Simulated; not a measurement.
Consider Rb2MnF4, space group I4/mmm.

It takes space group I4/mmm (No. 139, tetragonal). The conventional cell has a = 4.227 Å, b = 4.227 Å, c = 13.799 Å, α = 90.00°, β = 90.00°, γ = 90.00°. Nearest to Rb lie 9 F at 2.77 to 2.99 Å. Nearest to Mn lie 6 F at 2.11 Å. Nearest to F lie 1 Mn at 2.11 Å and 5 Rb at 2.77 to 2.99 Å. F has 2 Mn at 2.11 Å and 4 Rb at 2.92 Å nearest. Farther neighbours and most contacts between anions are not listed.

```xyz
14
Lattice="-2.1135 2.1135 6.8997 2.1135 -2.1135 6.8997 4.2270 4.2270 -13.7993" Properties=species:S:1:pos:R:3 pbc="T T T"
Rb    0.0000    0.0000    4.8807
Rb    2.1135    2.1135   -2.0190
Rb    0.0000    0.0000    8.9187
Rb    2.1135    2.1135    2.0190
Mn    0.0000    0.0000    0.0000
Mn    2.1135    2.1135   -6.8997
F     0.0000    0.0000    2.1078
F     2.1135    2.1135   -4.7919
F     0.0000    0.0000   11.6915
F     2.1135    2.1135    4.7919
F     0.0000    2.1135    0.0000
F     2.1135    4.2270   -6.8997
F     2.1135    0.0000    0.0000
F     4.2270    2.1135   -6.8997
```

Computed with an electronic-structure code: LDA with U = 2.4 eV on Mn d; plane-wave spin-polarised DFT, collinear, default PAW files, self-consistent single point. Run with cutoff 420 eV, 10×10×5 k-mesh, Fermi-Dirac occupations, smearing width 0.1 eV, search for lower states off, initial order antiferro q=(0,0,1/2) +-, supercell matrix ([1, 0, 0], [0, 1, 0], [0, 0, 2]), start orbitals matrices of the lowest run so far, PAW set soft 2, starting moments on Mn, summing to 0 μB. Functional: LDA with U = 2.4 eV on Mn d. The cell is a computed entry of a database, at its computed volume; whether it is the phase that this substance takes at low temperature was not checked, so the results belong to this structure alone. The program's own search for lower states was off in the run that this rests on.

Give the site moment at this level of theory.

Opposed moments of equal size cancel, so the cell has no net moment. Symmetry leaves 4 kinds of site among the 14 atoms, and equivalent atoms carry values of equal size. Of the site moment by atom, the largest in size is 4.15 μB, on Mn5.

Site moment by atom:

```csv
atom,site moment (μB)
Rb1,0.00
Rb2,0.00
Rb3,0.00
Rb4,0.00
Mn5,4.15
Mn6,-4.15
F7,0.03
F8,-0.03
F9,0.03
F10,-0.03
F11,0.00
F12,0.00
F13,0.00
F14,0.00
```

Cost of the run (SCF, LDA+U, spin-polarised, Rb2MnF4, 14 atoms, k-mesh 10×10×5, cutoff 420 eV): 14 s of wall time on 4 threads of AMD EPYC 9R45 (Zen 5), shared host.

[Logs and program files are shortened in this print: banners, set-up blocks, solver, clock and traceback lines can be left out without a mark of their own.]

[Logs are printed without paths, hosts, clocks, repeated set-up lines and the standing remarks that a program may print on its own settings, such as how far it seeks lower states.]

[Hosts, paths, dates, database ids (printed as entryN), source tags and the programs' standing remarks are cut or masked in the printed files.]

[Where a cell is said to come from a database of computed structures, the database is the Materials Project.]
